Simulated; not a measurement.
# The energy per atom of GaPO4 (P3_121)

Aim: the relaxed structure and energy per atom of GaPO4 (P3_121), a reference for formation energies.

Calculated with an electronic-structure code; plane-wave PAW DFT, r2SCAN; relaxation of a reference phase for chemical potentials; PAW set soft_1.

## 1. Set-up

Symmetry: P3_121, No. 152, trigonal system. Conventional cell: a = 4.896 Å, b = 4.896 Å, c = 11.090 Å, α = 90.00°, β = 90.00°, γ = 120.00°. Ga has 4 O at 1.82 to 1.83 Å nearest. Nearest to P lie 4 O at 1.53 Å. Nearest to O lie 1 P at 1.53 Å and 1 Ga at 1.83 Å. O has 1 P at 1.53 Å and 1 Ga at 1.82 Å nearest. Farther neighbours and most contacts between anions are not listed.

## 2. Reference phase

Lattice and positions are set free, within the symmetry that the program keeps.

The input, r2scan/input.yaml:

```yaml
crystal:
  lattice:
    - [4.8963179, 0.0, 0.0]
    - [-2.4481589, 4.2403357, 0.0]
    - [0.0, 0.0, 11.0896951]
  atoms:
    - { symbol: Ga, position: [0.54467265, 0.54467265, 0.5] }
    - { symbol: Ga, position: [0.0, 0.45532735, 0.16666667] }
    - { symbol: Ga, position: [0.45532735, 0.0, 0.83333333] }
    - { symbol: P, position: [0.54515895, 0.54515895, 0.0] }
    - { symbol: P, position: [0.0, 0.45484105, 0.66666667] }
    - { symbol: P, position: [0.45484105, 0.0, 0.33333333] }
    - { symbol: O, position: [0.27423131, 0.4076347, 0.6289035] }
    - { symbol: O, position: [0.5923653, 0.86659661, 0.96223683] }
    - { symbol: O, position: [0.13340339, 0.72576869, 0.29557017] }
    - { symbol: O, position: [0.86659661, 0.5923653, 0.03776317] }
    - { symbol: O, position: [0.72576869, 0.13340339, 0.70442983] }
    - { symbol: O, position: [0.4076347, 0.27423131, 0.3710965] }
    - { symbol: O, position: [0.40833729, 0.32110522, 0.8922647] }
    - { symbol: O, position: [0.67889478, 0.08723207, 0.22559803] }
    - { symbol: O, position: [0.91276793, 0.59166271, 0.55893137] }
    - { symbol: O, position: [0.08723207, 0.67889478, 0.77440197] }
    - { symbol: O, position: [0.59166271, 0.91276793, 0.44106863] }
    - { symbol: O, position: [0.32110522, 0.40833729, 0.1077353] }
basis:
  ecutwfc: 500
  xc_grid: 2
hamiltonian:
  xc: r2scan
  pseudopotentials: { kind: paw, paw: { folder: soft_1 } }
kpoints:
  mp_grid: { grid: [6, 6, 3] }
scf:
  occupations: { method: fermi_dirac, width: 0.01 }
  max_iter: 150
output:
  forces: true
  stress: true
relax:
  f_tol: 0.01
  max_steps: 60
  cell: {}
checkpoint:
  write: "../r2scan.run"
  compress: false
  write_wavefunctions: false
  write_every: 100000
```

Command:

```
dft run input.yaml --threads 4 --pin off --max-ram 6594MiB --backend cpu --events-out ev --progress --plain --runs-dir out
```

Numbers of over 12 decimals in the logs are rounded to 6 here.

Log:

```text
[... repeated set-up lines and file paths are left out, and long positions are rounded to six places ...]
Engine: dft, aarch64-unknown-linux-gnu
Pseudopotentials: kind: paw
Pseudopotential: Ga, paw, valence charge 13, recommended cutoff 500 eV (meta_gga), soft_1/Ga.paw
Pseudopotential: P, paw, valence charge 5, recommended cutoff 500 eV (meta_gga), soft_1/P.paw
Pseudopotential: O, paw, valence charge 6, recommended cutoff 500 eV (meta_gga), soft_1/O.paw
Functional definition: r2SCAN
  parameter k0 = 0.174
  parameter k1 = 0.065
  parameter a1 = 4.9479
  exchange = r2scan_x(k0 = k0, k1 = k1, a1 = a1)
  correlation = r2scan_c
Crystal: 18 atoms, lattice volume = 230.245 Å³
Basis set: ecut = 500 eV, 5795 PW (Γ), exchange–correlation on 72×72×162 points (8 copies of the dense FFT grid, shifted against one another)
Bands: 81, of which v1, the nominal top of the filled ones, is band 63 counted from 1 (62 counted from 0)
Symmetry: 6 space group operations
Space group: P3121 (ITA 152), of the structure as read, at distance tolerance 6.1e-5 Å
k-points: 17 of 108 (time reversal used)
Non-local potential: Ga, projectors of the file, l = 0: 2, l = 1: 2, l = 2: 3, l = 3: 1
Non-local potential: P, projectors of the file, l = 0: 2, l = 1: 2, l = 2: 1
Non-local potential: O, projectors of the file, l = 0: 2, l = 1: 2, l = 2: 1
PAW form: soft (Blöchl's): semilocal exchange-correlation on the pseudo side does not see the compensation charge
PAW frozen core: Ga, regenerated for the run's functional (the file was generated under x = pbe(κ = 0.804, μ = 0.219515), c = pbe(β = 0.066725))
PAW frozen core: P, regenerated for the run's functional (the file was generated under x = pbe(κ = 0.804, μ = 0.219515), c = pbe(β = 0.066725))
PAW frozen core: O, regenerated for the run's functional (the file was generated under x = pbe(κ = 0.804, μ = 0.219515), c = pbe(β = 0.066725))
PAW one-centre angular grid: Ga, 590 points (default); XC on 160 Gauss nodes
PAW one-centre angular grid: P, 302 points (default); XC on 160 Gauss nodes
PAW one-centre angular grid: O, 302 points (default); XC on 160 Gauss nodes
Initial density: superposition of atomic densities (chi_scale 0.1, normalization cell, long waves kept (reshape's long-wave potential 0.05 eV rms))
Initial wavefunctions: pseudopotential atomic-orbital guess
Functional: x = r2scan, c = r2scan; τ floored in thin density (d = 2e-4 eV/Å³)
SCF iter   1: F=—  HF=-20488.749470 eV  |F-HF|=—  |Δ(HF+E_count)|=         —  Δρ=1.30e-1  dr2=2.74e1  dr2_τ=2.83e0  ethr=3.10e-3  ⟨swp⟩=7.0  Hψ=6461  notcnv=0  defer=42
preconditioner: auto → Resta (q_TF=auto, 2.467 Å⁻¹)  ε∞=2.9  [insulator: Δε(μ)=5.883 eV  Ē_g=20.189 eV  σ=0.010 eV  W_gap=1.00  n_scr=50 (ndim 8)  ℏωp=27.5 eV  f_vac=0.061  D(μ)=0.00/eV (n_scr^D=0)  ε∞_Penn≈2.9]
SCF iter   2: F=—  HF=-20481.998422 eV  |F-HF|=—  |Δ(HF+E_count)|=    6.75e0  Δρ=5.08e-2  dr2=2.97e0  dr2_τ=4.48e-1  ethr=3.10e-3  ⟨swp⟩=3.1  Hψ=2867  notcnv=0  defer=208
SCF iter   3: F=—  HF=-20481.773884 eV  |F-HF|=—  |Δ(HF+E_count)|=   2.25e-1  Δρ=1.91e-2  dr2=5.29e-1  dr2_τ=3.34e-2  ethr=2.36e-3  ⟨swp⟩=4.0  Hψ=2090  notcnv=0  defer=72
automatic band count: iteration 3 solves 73 bands in place of 81: the levels show a gap, and the empty bands left out lie too high to hold charge; the band table lists the bands solved (type scf.n_extra_bands for more)
SCF iter   4: F=—  HF=-20481.732110 eV  |F-HF|=—  |Δ(HF+E_count)|=   4.18e-2  Δρ=3.95e-3  dr2=1.76e-2  dr2_τ=1.32e-3  ethr=4.20e-4  ⟨swp⟩=3.5  Hψ=2245  notcnv=0  defer=72
SCF iter   5: F=—  HF=-20481.750322 eV  |F-HF|=—  |Δ(HF+E_count)|=   1.82e-2  Δρ=8.71e-4  dr2=1.68e-3  dr2_τ=2.16e-4  ethr=1.39e-5  ⟨swp⟩=3.9  Hψ=2432  notcnv=0  defer=72
SCF iter   6: F=—  HF=-20481.749510 eV  |F-HF|=—  |Δ(HF+E_count)|=   8.12e-4  Δρ=4.59e-4  dr2=4.55e-4  dr2_τ=4.43e-5  ethr=1.33e-6  ⟨swp⟩=2.1  Hψ=2247  notcnv=0  defer=72
SCF iter   7: F=—  HF=-20481.749333 eV  |F-HF|=—  |Δ(HF+E_count)|=   1.77e-4  Δρ=1.09e-4  dr2=2.90e-5  dr2_τ=1.12e-6  ethr=3.61e-7  ⟨swp⟩=2.0  Hψ=2133  notcnv=0  defer=72
SCF iter   8: F=—  HF=-20481.749687 eV  |F-HF|=—  |Δ(HF+E_count)|=   3.53e-4  Δρ=2.98e-5  dr2=1.50e-6  dr2_τ=1.08e-7  ethr=2.30e-8  ⟨swp⟩=2.0  Hψ=2268  notcnv=0  defer=72
SCF iter   9: F=-20481.749688 eV  HF=-20481.749688 eV  |F-HF|=3.97e-9  |Δ(HF+E_count)|=   8.59e-7  Δρ=5.35e-6  dr2=5.64e-8  dr2_τ=4.37e-9  ethr=7.94e-11  ⟨swp⟩=4.0  Hψ=5879  notcnv=0
SCF 1 converged in 9 iterations: F = -20481.749688 eV  dr2 = 5.64e-8
  greatest PAW one-centre occupation: 0.995 electrons in one spin orbital (limit 2), on the Ga atom at site 1 (counted from 0), in its partial waves of l = 2
relax step   1: F+E_penalty+E_count = -20481.74968755 eV  Δ(F+E_penalty+E_count) = +0.000e0 eV  max|allowed force component| = 2.355e-1 eV/Å  Δτ_max = 0.0000 Å  P = +0.281 GPa  Ω = 230.245 Å³  (9 SCF iters, dr2 threshold 1.00e-7 eV, accepted)
[... the SCF cycles and remarks between the steps are left out from here to the last step ...]
relax step   2: F+E_penalty+E_count = -20481.75534323 eV  Δ(F+E_penalty+E_count) = -5.656e-3 eV  max|allowed force component| = 1.167e-1 eV/Å  Δτ_max = 0.0034 Å  P = +0.183 GPa  Ω = 230.213 Å³  energy of the carried Pulay correction = +2.109e-5 eV  (4 SCF iters, dr2 threshold 1.80e-6 eV, accepted)
relax step   3: F+E_penalty+E_count = -20481.75722422 eV  Δ(F+E_penalty+E_count) = -1.881e-3 eV  max|allowed force component| = 8.312e-3 eV/Å  Δτ_max = 0.0039 Å  P = -0.006 GPa  Ω = 230.447 Å³  energy of the carried Pulay correction = -1.356e-4 eV  (5 SCF iters, dr2 threshold 8.51e-7 eV, accepted)
Initial wavefunctions: pseudopotential atomic-orbital guess (no wavefunctions were taken with the density)
iter 1 solved again at ethr=1.09e-7 eV; its pass at ethr=3.10e-3 eV (dr2=1.38e-4 eV) is discarded
SCF iter   1: F=—  HF=-20481.757018 eV  |F-HF|=—  |Δ(HF+E_count)|=         —  Δρ=1.75e-5  dr2=3.44e-7  dr2_τ=2.92e-8  ethr=1.09e-7  ⟨swp⟩=5.1  Hψ=11895  notcnv=0
SCF iter   2: F=—  HF=-20481.757329 eV  |F-HF|=—  |Δ(HF+E_count)|=   3.10e-4  Δρ=9.62e-6  dr2=1.41e-7  dr2_τ=5.54e-8  ethr=2.73e-10  ⟨swp⟩=3.1  Hψ=2381  notcnv=0
SCF iter   3: F=—  HF=-20481.757329 eV  |F-HF|=—  |Δ(HF+E_count)|=   5.12e-8  Δρ=2.34e-6  dr2=1.14e-8  dr2_τ=1.68e-9  ethr=1.12e-10  ⟨swp⟩=2.7  Hψ=2361  notcnv=0
SCF iter   4: F=—  HF=-20481.757329 eV  |F-HF|=—  |Δ(HF+E_count)|=  6.69e-10  Δρ=1.11e-6  dr2=1.41e-9  dr2_τ=8.53e-10  ethr=9.08e-12  ⟨swp⟩=2.0  Hψ=2244  notcnv=0
SCF iter   5: F=-20481.757329 eV  HF=-20481.757329 eV  |F-HF|=1.46e-11  |Δ(HF+E_count)|=  4.66e-10  Δρ=2.77e-7  dr2=1.52e-10  dr2_τ=3.70e-11  ethr=1.00e-12  ⟨swp⟩=4.0  Hψ=6047  notcnv=0
SCF 4 converged in 5 iterations: F = -20481.757329 eV  dr2 = 1.52e-10
relax step   4: F+E_penalty+E_count = -20481.75732873 eV  Δ(F+E_penalty+E_count) = -1.045e-4 eV  max|allowed force component| = 8.325e-3 eV/Å  Δτ_max = 0.0000 Å  P = -0.005 GPa  Ω = 230.447 Å³  stress off target by 3.91e-2 GPa  SCF on the basis re-selected at this cell (its energy is not comparable with the rows above)  (5 SCF iters)
basis re-selected at this cell: Δ(F+E_penalty+E_count) = -1.045e-4 eV, ΔP = +0.001 GPa vs the last step (what re-selecting the basis moved, of the pressure what is left beyond the Pulay correction that the steps carried, after the strain that the cell walked [...]
SCF converged after 5 iterations
Free energy (F): -20481.757329 eV
Harris-Foulkes:  -20481.757329 eV  (|F-HF|=1.46e-11)
Internal energy: -20481.757329 eV  (E = F + TS)
E sigma→0 (E₀):  -20481.757329 eV
Fermi energy:    5.524743 eV
--- Per-component energies (eV) ---
  E_band       = -715.949655
  E_kinetic    = 2626.656631
  E_local      = -10968.179745  (includes V_loc(G=0)·N_el)
  E_nonlocal   = 456.389674
  E_hartree    = 5284.125371
  E_xc         = -1231.692827
  E_vxc        = -1605.927117  (∫ρ·V_xc dr)
  E_paw        = -9733.835480  (= ΣΔE_a)
  E_vpaw       = -1894.313558  (= ΣTr[D̂ρ^β])
  E_aug_tail   = 0.003594  (compensation charges beyond the density's cutoff)
  E_vtau       = 101.169925  (kinetic-family band-sum trace: ∫τ·v_τ [+ j·A + Jᵃ·Aᵃ] dr)
  E_ewald      = -6912.609529
  E_core_change = -2.615016  (= ΣΔE_core)
  E_smearing   = -0.000000  (= −TS)
  E_closure    = 0.000000  (closes the sum)
  Σ components = -20481.757329   (vs F -20481.757329, Δ=0.00e0)
--- Forces (eV/Å), atoms counted from 1 ---
  atom   1  Ga    -0.00368672    -0.00638559     0.00000000
  atom   2  Ga    -0.00368672     0.00638559     0.00000000
  atom   3  Ga     0.00737344    -0.00000000    -0.00000000
  atom   4  P      0.00016961     0.00029377     0.00000000
  atom   5  P      0.00016961    -0.00029377    -0.00000000
  atom   6  P     -0.00033921     0.00000000     0.00000000
  atom   7  O     -0.00642776     0.00172423    -0.00529241
  atom   8  O      0.00172066    -0.00642872    -0.00529241
  atom   9  O      0.00470710     0.00470449    -0.00529241
  atom  10  O     -0.00642776    -0.00172422     0.00529241
  atom  11  O      0.00172066     0.00642872     0.00529241
  atom  12  O      0.00470710    -0.00470449     0.00529241
  atom  13  O     -0.00032707     0.00059884     0.00832453
  atom  14  O     -0.00035508    -0.00058267     0.00832453
  atom  15  O      0.00068215    -0.00001617     0.00832453
  atom  16  O     -0.00032707    -0.00059884    -0.00832453
  atom  17  O     -0.00035508     0.00058267    -0.00832453
  atom  18  O      0.00068215     0.00001617    -0.00832453
  max |Σ_I F_I| component: 1.50e-16 eV/Å
--- Stress (GPa, compression-positive) ---
        0.011658       0.000000       0.000000
        0.000000       0.011658       0.000000
        0.000000      -0.000000      -0.039088
  P = ⅓ Tr σ = -0.0053 GPa (-0.053 kbar)
--- Relaxed structure (3 steps of the walk, 3 accepted, 1 SCFs on fresh bases) ---
  F+E_penalty+E_count = -20481.75732873 eV   max|allowed force component| = 8.325e-3 eV/Å   (the final SCF, on the basis selected at the relaxed cell)
  cell:  # Å, volume = 230.4469 Å³
    - [4.900561, -2.8892530769191935e-8, 0]
    - [-2.450281, 4.244011, 0]
    - [0, 0, 11.080224]
  atoms:
    - { symbol: Ga, position: [0.544089, 0.544089, 0.500000] }
    - { symbol: Ga, position: [0, 0.455911, 0.166667] }
    - { symbol: Ga, position: [0.455911, 0, 0.833333] }
    - { symbol: P, position: [0.544388, 0.544388, 0] }
    - { symbol: P, position: [2.776322424146982e-17, 0.455612, 0.666667] }
    - { symbol: P, position: [0.455612, 0, 0.333333] }
    - { symbol: O, position: [0.274341, 0.408100, 0.628511] }
    - { symbol: O, position: [0.591900, 0.866241, 0.961844] }
    - { symbol: O, position: [0.133759, 0.725659, 0.295178] }
    - { symbol: O, position: [0.866241, 0.591900, 0.038156] }
    - { symbol: O, position: [0.725659, 0.133759, 0.704822] }
    - { symbol: O, position: [0.408100, 0.274341, 0.371489] }
    - { symbol: O, position: [0.407978, 0.319579, 0.892020] }
    - { symbol: O, position: [0.680421, 0.088399, 0.225353] }
    - { symbol: O, position: [0.911601, 0.592022, 0.558687] }
    - { symbol: O, position: [0.088399, 0.680421, 0.774647] }
    - { symbol: O, position: [0.592022, 0.911601, 0.441313] }
    - { symbol: O, position: [0.319579, 0.407978, 0.107980] }
```

Elapsed: 43 s, on 4 threads of Arm Neoverse V2, shared host; peak memory 0.98 GiB.

Relaxation path:

```csv
step,energy less that of the first step (eV),largest force component (eV/Å),pressure (GPa),volume (Å³)
1,0.0000,0.2355,0.28,230.24
2,-0.0057,0.1167,0.18,230.21
3,-0.0075,0.0083,-0.01,230.45
4*,-0.0076,0.0083,-0.01,230.45
```

Relaxation steps marked * repeat the geometry before them on a plane-wave basis chosen anew for their cell, so energy and pressure can jump there.

The run keeps the 6 symmetry operations that it works with, so distortions that break them were not tested.

```
conventional cell, symmetrised  before   after  change
                         a (Å)   4.896   4.901  +0.1 %
                         b (Å)   4.896   4.901  +0.1 %
                         c (Å)  11.090  11.080  -0.1 %
              volume (Å³/atom)   12.79   12.80  +0.1 %
```

The relaxed structure:

```xyz
18
Lattice="4.9006 0.0000 0.0000 -2.4503 4.2440 0.0000 0.0000 0.0000 11.0802" Properties=species:S:1:pos:R:3 pbc="T T T"
Ga    1.3332    2.3091    5.5401
Ga   -1.1171    1.9349    1.8467
Ga    2.2342    0.0000    9.2335
P     1.3339    2.3104    0.0000
P    -1.1164    1.9336    7.3868
P     2.2328    0.0000    3.6934
O     0.3445    1.7320    6.9640
O     0.7781    3.6763   10.6575
O    -1.1226    3.0797    3.2706
O     2.7947    2.5120    0.4228
O     3.2284    0.5677    7.8096
O     1.3277    1.1643    4.1162
O     1.2163    1.3563    9.8838
O     3.1178    0.3752    2.4970
O     3.0167    2.5125    6.1904
O    -1.2340    2.8877    8.5833
O     0.6676    3.8688    4.8899
O     0.5665    1.7315    1.1964
```

Numbers from this step:

| Item | Value |
| --- | --- |
| energy per atom on the program's zero | -1137.8754 eV |

The relaxation ends with a largest force component of 0.0083 eV/Å and a pressure of -0.01 GPa.

## 3. What came out

```yaml
formation_energy_from_ga_alpha_ga_cmce_p_black_phosphorus_and_o_o2_molecule: -2.310 eV/atom
volume_per_atom_start_and_end: 12.79 and 12.80 Å³
cell_vectors_at_the_end_lengths: 4.901, 4.901, 11.080 Å
```

**Reading.** The cell grew by 0.1 % in volume. From the first step to the last the energy fell by 0.008 eV, across changes of basis, and the largest move was 0.007 Å (O17 and 5 other atoms alike). The energy per atom is on the program's own zero and has a meaning only in differences between runs alike.

[Logs are printed without paths, hosts, clocks, repeated set-up lines and the standing remarks that a program may print on its own settings, such as how far it seeks lower states.]

[Elemental Th, Pa, Ac and Ra were run at their measured lattice, without relaxation.]

[Hosts, paths, dates, database ids (printed as entryN), source tags and the programs' standing remarks are cut or masked in the printed files.]
